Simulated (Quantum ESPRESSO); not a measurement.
# NdSb (P4/mmm): the Sb K absorption edge, part 3 of 4

Aim: the near-edge shape at the Sb K edge of NdSb (P4/mmm), and what the core hole does to it.

Quantum ESPRESSO 7.5; X-ray absorption near-edge structure, plane-wave PAW PBE, one-electron final states by a Lanczos continued fraction.

So far. Step 3 (Spectrum without a core hole, Sb atom 2): Main maxima below 30 eV (height): 8.6 eV (1.10) and 19.4 eV (1.07). A K edge sees empty p states on the absorber. Step 7 (Spectrum with XCH, Sb atom 2): Main maxima below 30 eV (height): 7.3 eV (1.08). 

### Step 9. Supercell with FCH, Sb atom 2

Level of this step: plane-wave PAW DFT, PBE, scalar-relativistic, self-consistent field (Quantum ESPRESSO).

The holes are 6.2 Å apart. The excited electron is left out and a uniform background balances the charge.

Changed against the first core-hole run: core hole to FCH.

File scf.in:

```
&control
   calculation='scf', prefix='x', pseudo_dir='../pp', outdir='tmp', tprnfor=.true.
/
&system
   ibrav=0, nat=8, ntyp=3, nbnd=39
   ecutwfc=40, ecutrho=230
   occupations='smearing', smearing='mv', degauss=0.015
   tot_charge=1
/
&electrons
   conv_thr=8.0e-08, electron_maxstep=120
   mixing_beta=0.5
/
ATOMIC_SPECIES
Nd 1.0 Nd.pbe-spdn-kjpaw.UPF
Sb0 1.0 Sb.pbe-n-kjpaw-1sch.UPF
Sb 1.0 Sb.pbe-n-kjpaw.UPF
CELL_PARAMETERS angstrom
  -3.80600000 -3.80600000 -3.12300000
  3.80600000 3.80600000 -3.12300000
  3.80600000 -3.80600000 -3.12300000
ATOMIC_POSITIONS crystal
Nd   0.00000000 0.00000000 0.00000000
Nd   0.50000000 0.50000000 0.00000000
Nd   0.50000000 0.00000000 0.50000000
Nd   0.00000000 0.50000000 0.50000000
Sb0  0.50000000 0.00000000 0.00000000
Sb   0.00000000 0.50000000 0.00000000
Sb   0.00000000 0.00000000 0.50000000
Sb   0.50000000 0.50000000 0.50000000
K_POINTS automatic
5 5 5 0 0 0
```

Run with:

```
OMP_NUM_THREADS=1 mpirun --oversubscribe --bind-to none -np 4 pw.x -nk 4 -in scf.in > scf.out
```

What it wrote:

```text
     [... banner and references ...]
[banner, memory and clock lines left out]
using ibrav=0 with symmetry is DISCOURAGED, use correct ibrav instead

     G-vector sticks info

     bravais-lattice index     =            0
     lattice parameter (alat)  =      11.7596  a.u.
     unit-cell volume          =    1221.1419 (a.u.)^3
     number of atoms/cell      =            8
     number of atomic types    =            3
     number of electrons       =        64.00
     number of Kohn-Sham states=           39
     kinetic-energy cutoff     =      40.0000  Ry
     charge density cutoff     =     230.0000  Ry
     scf convergence threshold =      8.0E-08
     mixing beta               =       0.5000
     number of iterations used =            8  plain     mixing
     Exchange-correlation= SLA  PW   PBX  PBC
                           (   1   4   3   4   0   0   0)

     celldm(1)=  11.759564  celldm(2)=   0.000000  celldm(3)=   0.000000
     celldm(4)=   0.000000  celldm(5)=   0.000000  celldm(6)=   0.000000

     crystal axes: (cart. coord. in units of alat)
               a(1) = (  -0.611613  -0.611613  -0.501857 )
               a(2) = (   0.611613   0.611613  -0.501857 )
               a(3) = (   0.611613  -0.611613  -0.501857 )

     reciprocal axes: (cart. coord. in units 2 pi/alat)
               b(1) = ( -0.817511  0.000000 -0.996301 )
               b(2) = ( -0.000000  0.817511 -0.996301 )
               b(3) = (  0.817511 -0.817511  0.000000 )

     PseudoPot. #1 for Nd:     Pseudo is Projector augmented-wave + core cor, Zval = 11.0

     PseudoPot. #2 for Sb:     Pseudo is Projector augmented-wave + core cor, Zval =  6.0

[...]
estimated scf accuracy    <       0.00000010 Ry

     iteration #  9     ecut=    40.00 Ry     beta= 0.50
     Davidson diagonalization with overlap
     ethr =  1.60E-10,  avg # of iterations =  2.4

     End of self-consistent calculation

          k = 0.0000 0.0000 0.0000 (  5231 PWs)   bands (ev):

   -23.6518 -23.5813 -23.3613 -23.3613  -5.8757  -5.8757  -5.2937  -5.2937
    -5.0473  -4.9556  -4.8046  -4.8046  -4.4852  -4.4098  -3.8105  -3.7295
     1.3309   3.2462   4.5130   5.3105   9.3075  10.4197  10.6763  10.6763
    11.9805  11.9805  12.2219  12.7593  13.1216  13.4205  13.4205  13.5993
    13.5993  14.4598  14.6724  15.1828  15.1828  15.4733  15.4734

     [... bands of 17 further k-points ...]

     the Fermi energy is    13.9719 ev

!    total energy              =   -3359.46193481 Ry
     total all-electron energy =   -126596.110831 Ry
     estimated scf accuracy    <       0.00000004 Ry
     smearing contrib. (-TS)   =       0.00034373 Ry
     internal energy E=F+TS    =   -3359.46227854 Ry

     The total energy is F=E-TS. E is the sum of the following terms:
     one-electron contribution =      16.07819737 Ry
     hartree contribution      =      34.09648035 Ry
     xc contribution           =    -324.52930615 Ry
     ewald contribution        =    -304.44995053 Ry
     one-center paw contrib.   =   -2780.65769958 Ry

     convergence has been achieved in   9 iterations

     Forces acting on atoms (cartesian axes, Ry/au):

     atom    1 type  1   force =    -0.00000000    0.00000000   -0.00000000
     atom    2 type  1   force =    -0.00000000    0.00000000    0.00000000
     atom    3 type  1   force =     0.00000000    0.00000000   -0.00000000
[...]
atom    7 type  3   force =     0.00000000    0.00000000    0.00000000
     atom    8 type  3   force =     0.00000000   -0.00000000   -0.00000000

     Total force =     0.000000     Total SCF correction =     0.000000

     XML data file, charge density, pseudopotentials, collected wavefunctions
```

It took 30 s on 4 MPI ranks of AMD EPYC 9R14 (Zen 4), shared host; peak memory 0.18 GiB; 2 min of CPU time.

Energy with the hole: -1722427.835 eV, cores included.

### Step 10. Spectrum with FCH, Sb atom 2

Changed against the first core-hole run: core hole to FCH.

File xspectra.in:

```
&input_xspectra
   calculation='xanes_dipole', edge='K'
   prefix='x', outdir='tmp', xiabs=2, xe0=13.9719
   xonly_plot=.false., x_save_file='xanes.sav'
   xniter=3000, xcheck_conv=20, xerror=0.005
   xcoordcrys=.false., xepsilon(1)=1, xepsilon(2)=0, xepsilon(3)=0
/
&plot
   xnepoint=501, xemin=-10, xemax=70, terminator=.true., cut_occ_states=.true.
   xgamma=0.4
/
&pseudos
   filecore='../Sb.wfc'
/
&cut_occ
   cut_desmooth=0.1, cut_stepl=0.05, cut_stepu=0.05, cut_ierror=1e-5
/
5 5 5 0 0 0
```

Run with:

```
OMP_NUM_THREADS=1 mpirun --oversubscribe --bind-to none -np 4 xspectra.x -nk 4 -in xspectra.in > xspectra.out
```

What it wrote:

```text
     [... banner and references ...]
Reading input_file

     calculation: xanes_dipole

     xepsilon  [cartesian coordinates]:   1.000000   0.000000   0.000000

     xonly_plot: FALSE
        => complete calculation: Lanczos + spectrum plot

     filecore (core-wavefunction file): ../Sb.wfc

     main plot parameters:
        cut_occ_states: TRUE
        gamma_mode:  constant
        -> using xgamma [eV]:  0.40
        xemin [eV]: -10.00
        xemax [eV]:  70.00
        xnepoint:  501
        xe0 [eV]:  13.971900 (energy zero read in input file)

[...]
x_save_file name:
     ->  xanes.sav
     x_save_file version:  2

     ... End STEP 1 ...

     ... Begin STEP 2 ...

     The spectrum is calculated using the following parameters:
        xe0 [eV]:   13.9719
        the occupied states are elimintate from the spectrum
        xemin [eV]: -10.00
        xemax [eV]:  70.00
        xnepoint:  501
        constant broadening parameter [eV]:    0.400
        Core level energy [eV]: -0.3049E+05
         (from electron binding energy of neutral atoms in X-ray data booklet)

     Cross-section successfully written in xanes.dat

     ... End STEP 2 ...

                                END JOB XSpectra
```

Wall time 3 min (4 MPI ranks); peak memory 0.13 GiB.

```
E (eV)  first run  this run
  -2.0       0.46      0.44
  -1.0       0.54      0.53
   0.0       0.63      0.62
   1.0       0.72      0.71
   2.0       0.81      0.80
   3.0       0.90      0.89
   4.0       0.97      0.96
   5.0       1.03      1.02
   6.0       1.06      1.06
   7.0       1.08      1.08
   8.0       1.08      1.08
   9.0       1.07      1.07
  10.0       1.05      1.06
  11.0       1.04      1.05
  12.0       1.04      1.04
  13.0       1.04      1.04
  14.0       1.04      1.04
  15.0       1.04      1.04
  16.0       1.05      1.05
  17.0       1.05      1.05
  18.0       1.05      1.05
  19.0       1.05      1.05
  20.0       1.04      1.05
  21.0       1.03      1.04
  22.0       1.03      1.03
  23.0       1.02      1.02
  24.0       1.01      1.01
  25.0       1.00      1.01
  26.0       1.00      1.00
  27.0       1.00      1.00
  28.0       1.00      1.00
  29.0       1.00      1.00
  30.0       0.99      1.00
  31.0       0.99      0.99
  32.0       0.99      0.99
```

Against the first run the r.m.s. difference is 1 %. The highest intensity below 24 eV goes from 7.3 eV (1.08) to 7.4 eV (1.09).

The photon energy of the zero moves by -0.10 eV.

### Step 11. The atom with a core hole

The transition-state run needs a data set with half a core electron removed.

File Sb.pbe-n-kjpaw-1shch.ld1.in:

```
&input
   title='Sb', zed=51., rel=1, iswitch=3, dft='PBE',
   config='1s1.5 2s2 2p6 3s2 3p6 3d10 4s2 4p6 5s2 5p3.5 4d10 5d-1'
/
&inputp
   file_pseudopw='Sb.pbe-n-kjpaw-1shch.UPF', author='',
   lpaw=.true.,
   pseudotype=3,
   lloc=-1,
   rcloc=2.1,
   which_augfun='PSQ',
   rmatch_augfun_nc=.true.,
   nlcc=.true.,
   new_core_ps=.true.,
   rcore=2.0,
   tm=.true.,
   zval=5.5,
   lgipaw_reconstruction=.true., use_paw_as_gipaw=.true.
/
6
5S  1  0  2.00  0.00  1.70  2.10  0.0
5S  1  0  0.00  6.30  1.70  2.10  0.0
5P  2  1  3.50  0.00  1.70  2.50  0.0
5P  2  1  0.00  6.30  1.70  2.50  0.0
5D  3  2  0.00  0.50  1.70  2.60  0.0
5D  3  2  0.00  4.30  1.70  2.60  0.0
```

Run with:

```
ld1.x < Sb.pbe-n-kjpaw-1shch.ld1.in > Sb.pbe-n-kjpaw-1shch.ld1.out
```

What it wrote:

```text
     [... banner and references ...]
PAW data will be used for GIPAW calculation
     --------------------------- All-electron run ----------------------------

     Sb
     scalar relativistic calculation

     atomic number is 51.00
     dft =PBE   lsd =0 sic =0 latt =0  beta=0.20 tr2=1.0E-14
     Exchange-correlation= PBE
                           (   1   4   3   4   0   0   0)
     mesh =1243 r(mesh) =  98.80758 a.u. xmin = -7.00 dx = 0.01250
     1 Ry =  13.60569312 eV, c = 137.03599908

     n l     nl                  e(Ry)          e(Ha)          e(eV)
[...]
2 1     5P   1( 3.50)       -0.39694       -0.39694        0.00000

     eps = 1.1E-15  iter =  3

     Etot =  -11843.716198 Ry,   -5921.858099 Ha, -161141.968031 eV
     Etotps =  -331.666658 Ry,    -165.833329 Ha,   -4512.554766 eV

     Ekin =      28.441369 Ry,      14.220684 Ha,     386.964534 eV
     Encl =     -48.247102 Ry,     -24.123551 Ha,    -656.435265 eV
     Ehrt =      10.720386 Ry,       5.360193 Ha,     145.858289 eV
     Ecxc =    -322.581311 Ry,    -161.290655 Ha,   -4388.942323 eV
     (Ecc =      -7.619915 Ry,      -3.809958 Ha,    -103.674225 eV)

     ---------------------- End of pseudopotential test ----------------------
```

Wall time 1.1 s (1 MPI rank); peak memory 0.13 GiB.

### Step 12. Supercell with HCH, Sb atom 2

The holes are 6.2 Å apart. Half a hole is Slater's transition state, a compromise that weakens the attraction.

Changed against the first core-hole run: core hole from full to half.

scf.in, as its differences from that of step 9:

```diff
@@ -7,3 +7,3 @@
    occupations='smearing', smearing='mv', degauss=0.015
-   tot_charge=1
+   tot_charge=0.5
 /
@@ -15,3 +15,3 @@
 Nd 1.0 Nd.pbe-spdn-kjpaw.UPF
-Sb0 1.0 Sb.pbe-n-kjpaw-1sch.UPF
+Sb0 1.0 Sb.pbe-n-kjpaw-1shch.UPF
 Sb 1.0 Sb.pbe-n-kjpaw.UPF
```

Run with:

```
OMP_NUM_THREADS=1 mpirun --oversubscribe --bind-to none -np 4 pw.x -nk 4 -in scf.in > scf.out
```

What it wrote:

```text
     [... banner and references ...]
[banner, memory and clock lines left out]
using ibrav=0 with symmetry is DISCOURAGED, use correct ibrav instead

     G-vector sticks info

     bravais-lattice index     =            0
     lattice parameter (alat)  =      11.7596  a.u.
     unit-cell volume          =    1221.1419 (a.u.)^3
     number of atoms/cell      =            8
     number of atomic types    =            3
     number of electrons       =        64.00
     number of Kohn-Sham states=           39
     kinetic-energy cutoff     =      40.0000  Ry
     charge density cutoff     =     230.0000  Ry
     scf convergence threshold =      8.0E-08
     mixing beta               =       0.5000
     number of iterations used =            8  plain     mixing
     Exchange-correlation= SLA  PW   PBX  PBC
                           (   1   4   3   4   0   0   0)

     celldm(1)=  11.759564  celldm(2)=   0.000000  celldm(3)=   0.000000
     celldm(4)=   0.000000  celldm(5)=   0.000000  celldm(6)=   0.000000

     crystal axes: (cart. coord. in units of alat)
               a(1) = (  -0.611613  -0.611613  -0.501857 )
               a(2) = (   0.611613   0.611613  -0.501857 )
               a(3) = (   0.611613  -0.611613  -0.501857 )

     reciprocal axes: (cart. coord. in units 2 pi/alat)
               b(1) = ( -0.817511  0.000000 -0.996301 )
               b(2) = ( -0.000000  0.817511 -0.996301 )
               b(3) = (  0.817511 -0.817511  0.000000 )

     PseudoPot. #1 for Nd:     Pseudo is Projector augmented-wave + core cor, Zval = 11.0

     PseudoPot. #2 for Sb:     Pseudo is Projector augmented-wave + core cor, Zval =  5.5

[...]
estimated scf accuracy    <       0.00000009 Ry

     iteration #  9     ecut=    40.00 Ry     beta= 0.50
     Davidson diagonalization with overlap
     ethr =  1.45E-10,  avg # of iterations =  2.5

     End of self-consistent calculation

          k = 0.0000 0.0000 0.0000 (  5231 PWs)   bands (ev):

   -23.7355 -23.6647 -23.4445 -23.4445  -5.9589  -5.9589  -5.3848  -5.3848
    -5.1156  -5.0722  -4.8996  -4.8996  -4.5568  -4.5213  -3.8933  -3.8126
     2.0007   3.2126   4.6203   5.1129   9.6884  10.1991  10.9988  10.9988
    11.9474  11.9474  12.1168  12.6678  13.0367  13.3300  13.3300  13.6246
    13.6246  14.4315  14.5343  15.1513  15.1513  15.3918  15.3918

     [... bands of 17 further k-points ...]

     the Fermi energy is    13.8919 ev

!    total energy              =   -3373.03702566 Ry
     total all-electron energy =   -127727.237373 Ry
     estimated scf accuracy    <       0.00000003 Ry
     smearing contrib. (-TS)   =       0.00072901 Ry
     internal energy E=F+TS    =   -3373.03775467 Ry

     The total energy is F=E-TS. E is the sum of the following terms:
     one-electron contribution =      15.37903452 Ry
     hartree contribution      =      34.35183894 Ry
     xc contribution           =    -325.41240225 Ry
     ewald contribution        =    -300.80677534 Ry
     one-center paw contrib.   =   -2796.54945055 Ry

     convergence has been achieved in   9 iterations

     Forces acting on atoms (cartesian axes, Ry/au):

     atom    1 type  1   force =     0.00000000   -0.00000000   -0.00000000
     atom    2 type  1   force =     0.00000000   -0.00000000    0.00000000
     atom    3 type  1   force =    -0.00000000   -0.00000000    0.00000000
[...]
atom    7 type  3   force =    -0.00000000    0.00000000   -0.00000000
     atom    8 type  3   force =     0.00000000   -0.00000000    0.00000000

     Total force =     0.000000     Total SCF correction =     0.000000

     XML data file, charge density, pseudopotentials, collected wavefunctions
```

The job ended after 24 s (4 MPI ranks; peak memory 0.18 GiB; 96 s of CPU time).

Energy with the hole: -1737817.595 eV, cores included.

### Step 13. Spectrum with HCH, Sb atom 2

Changed against the first core-hole run: core hole from full to half.

xspectra.in, as its differences from that of step 10:

```diff
@@ -2,3 +2,3 @@
    calculation='xanes_dipole', edge='K'
-   prefix='x', outdir='tmp', xiabs=2, xe0=13.9719
+   prefix='x', outdir='tmp', xiabs=2, xe0=13.8919
    xonly_plot=.false., x_save_file='xanes.sav'
```

Run with:

```
OMP_NUM_THREADS=1 mpirun --oversubscribe --bind-to none -np 4 xspectra.x -nk 4 -in xspectra.in > xspectra.out
```

What it wrote:

```text
     [... banner and references ...]
Reading input_file

     calculation: xanes_dipole

     xepsilon  [cartesian coordinates]:   1.000000   0.000000   0.000000

     xonly_plot: FALSE
        => complete calculation: Lanczos + spectrum plot

     filecore (core-wavefunction file): ../Sb.wfc

     main plot parameters:
        cut_occ_states: TRUE
        gamma_mode:  constant
        -> using xgamma [eV]:  0.40
        xemin [eV]: -10.00
        xemax [eV]:  70.00
        xnepoint:  501
        xe0 [eV]:  13.891900 (energy zero read in input file)

[...]
x_save_file name:
     ->  xanes.sav
     x_save_file version:  2

     ... End STEP 1 ...

     ... Begin STEP 2 ...

     The spectrum is calculated using the following parameters:
        xe0 [eV]:   13.8919
        the occupied states are elimintate from the spectrum
        xemin [eV]: -10.00
        xemax [eV]:  70.00
        xnepoint:  501
        constant broadening parameter [eV]:    0.400
        Core level energy [eV]: -0.3049E+05
         (from electron binding energy of neutral atoms in X-ray data booklet)

     Cross-section successfully written in xanes.dat

     ... End STEP 2 ...

                                END JOB XSpectra
```

Elapsed: 2.1 min, on 4 MPI ranks; peak memory 0.13 GiB.

```
E (eV)  first run  this run
  -2.0       0.46      0.43
  -1.0       0.54      0.51
   0.0       0.63      0.60
   1.0       0.72      0.69
   2.0       0.81      0.78
   3.0       0.90      0.86
   4.0       0.97      0.94
   5.0       1.03      1.01
   6.0       1.06      1.06
   7.0       1.08      1.08
   8.0       1.08      1.09
   9.0       1.07      1.09
  10.0       1.05      1.08
  11.0       1.04      1.06
  12.0       1.04      1.05
  13.0       1.04      1.05
  14.0       1.04      1.05
  15.0       1.04      1.05
  16.0       1.05      1.05
  17.0       1.05      1.06
  18.0       1.05      1.06
  19.0       1.05      1.06
  20.0       1.04      1.06
  21.0       1.03      1.05
  22.0       1.03      1.04
  23.0       1.02      1.03
  24.0       1.01      1.02
  25.0       1.00      1.01
  26.0       1.00      1.01
  27.0       1.00      1.01
  28.0       1.00      1.00
  29.0       1.00      1.00
  30.0       0.99      1.00
  31.0       0.99      0.99
  32.0       0.99      0.99
```

Against the first run the r.m.s. difference is 2 %. The highest intensity below 24 eV goes from 7.3 eV (1.08) to 8.1 eV (1.09).

### Step 14. Supercell without a hole, the energy reference

The cell and mesh change for the next run, so it gets a reference energy of its own.

File scf.in:

```
&control
   calculation='scf', prefix='x', pseudo_dir='../pp', outdir='tmp', tprnfor=.true.
/
&system
   ibrav=0, nat=4, ntyp=2, nbnd=20
   ecutwfc=40, ecutrho=230
   occupations='smearing', smearing='mv', degauss=0.015
/
&electrons
   conv_thr=4.0e-08, electron_maxstep=120
   mixing_beta=0.5
/
ATOMIC_SPECIES
Nd 1.0 Nd.pbe-spdn-kjpaw.UPF
Sb 1.0 Sb.pbe-n-kjpaw.UPF
CELL_PARAMETERS angstrom
  3.80600000 0.00000000 3.12300000
  0.00000000 3.80600000 3.12300000
  -3.80600000 0.00000000 3.12300000
ATOMIC_POSITIONS crystal
Nd   0.00000000 0.00000000 0.00000000
Nd   0.50000000 0.00000000 0.50000000
Sb   0.25000000 0.50000000 0.75000000
Sb   0.75000000 0.50000000 0.25000000
K_POINTS automatic
7 7 7 0 0 0
```

Run with:

```
OMP_NUM_THREADS=1 mpirun --oversubscribe --bind-to none -np 4 pw.x -nk 4 -in scf.in > scf.out
```

What it wrote:

```text
     [... banner and references ...]
[banner, memory and clock lines left out]
Found identity + ( -0.5000  0.0000 -0.5000) symmetry
     This is a supercell, fractional translations are disabled
     using ibrav=0 with symmetry is DISCOURAGED, use correct ibrav instead

     G-vector sticks info

     bravais-lattice index     =            0
     lattice parameter (alat)  =       9.3037  a.u.
     unit-cell volume          =     610.5710 (a.u.)^3
[...]
convergence has been achieved in   9 iterations

     Forces acting on atoms (cartesian axes, Ry/au):

     atom    1 type  1   force =     0.00000000    0.00000000   -0.00000000
     atom    2 type  1   force =     0.00000000    0.00000000    0.00000000
     atom    3 type  2   force =    -0.00000000   -0.00000000   -0.00000000
     atom    4 type  2   force =     0.00000000    0.00000000    0.00000000

     Total force =     0.000000     Total SCF correction =     0.000000

     XML data file, charge density, pseudopotentials, collected wavefunctions
[key lines of the parts left out:]
!    total energy              =   -1694.11282156 Ry
the Fermi energy is    13.9010 ev
```

The job ended after 10 s (4 MPI ranks; peak memory 0.11 GiB).

Reference energy: -876519.050 eV with the cores included.

[end of part 3 of 4]

[Banner, clock and machine lines of the logs are left out without a mark of their own.]

[Logs are printed without paths, hosts, clocks, repeated set-up lines and the standing remarks that a program may print on its own settings, such as how far it seeks lower states.]

[Hosts, paths, dates, database ids (printed as entryN), source tags and the programs' standing remarks are cut or masked in the printed files.]

[Lists of maxima count a maximum above −3 eV only where it reaches 4 % of the highest in the window and stands out from its surroundings by 2 % of it (1.5 % where it reaches 55 %); shoulders and weaker maxima are passed over, and of the rest the first, up to two pre-edge ones and the few strongest are named.]
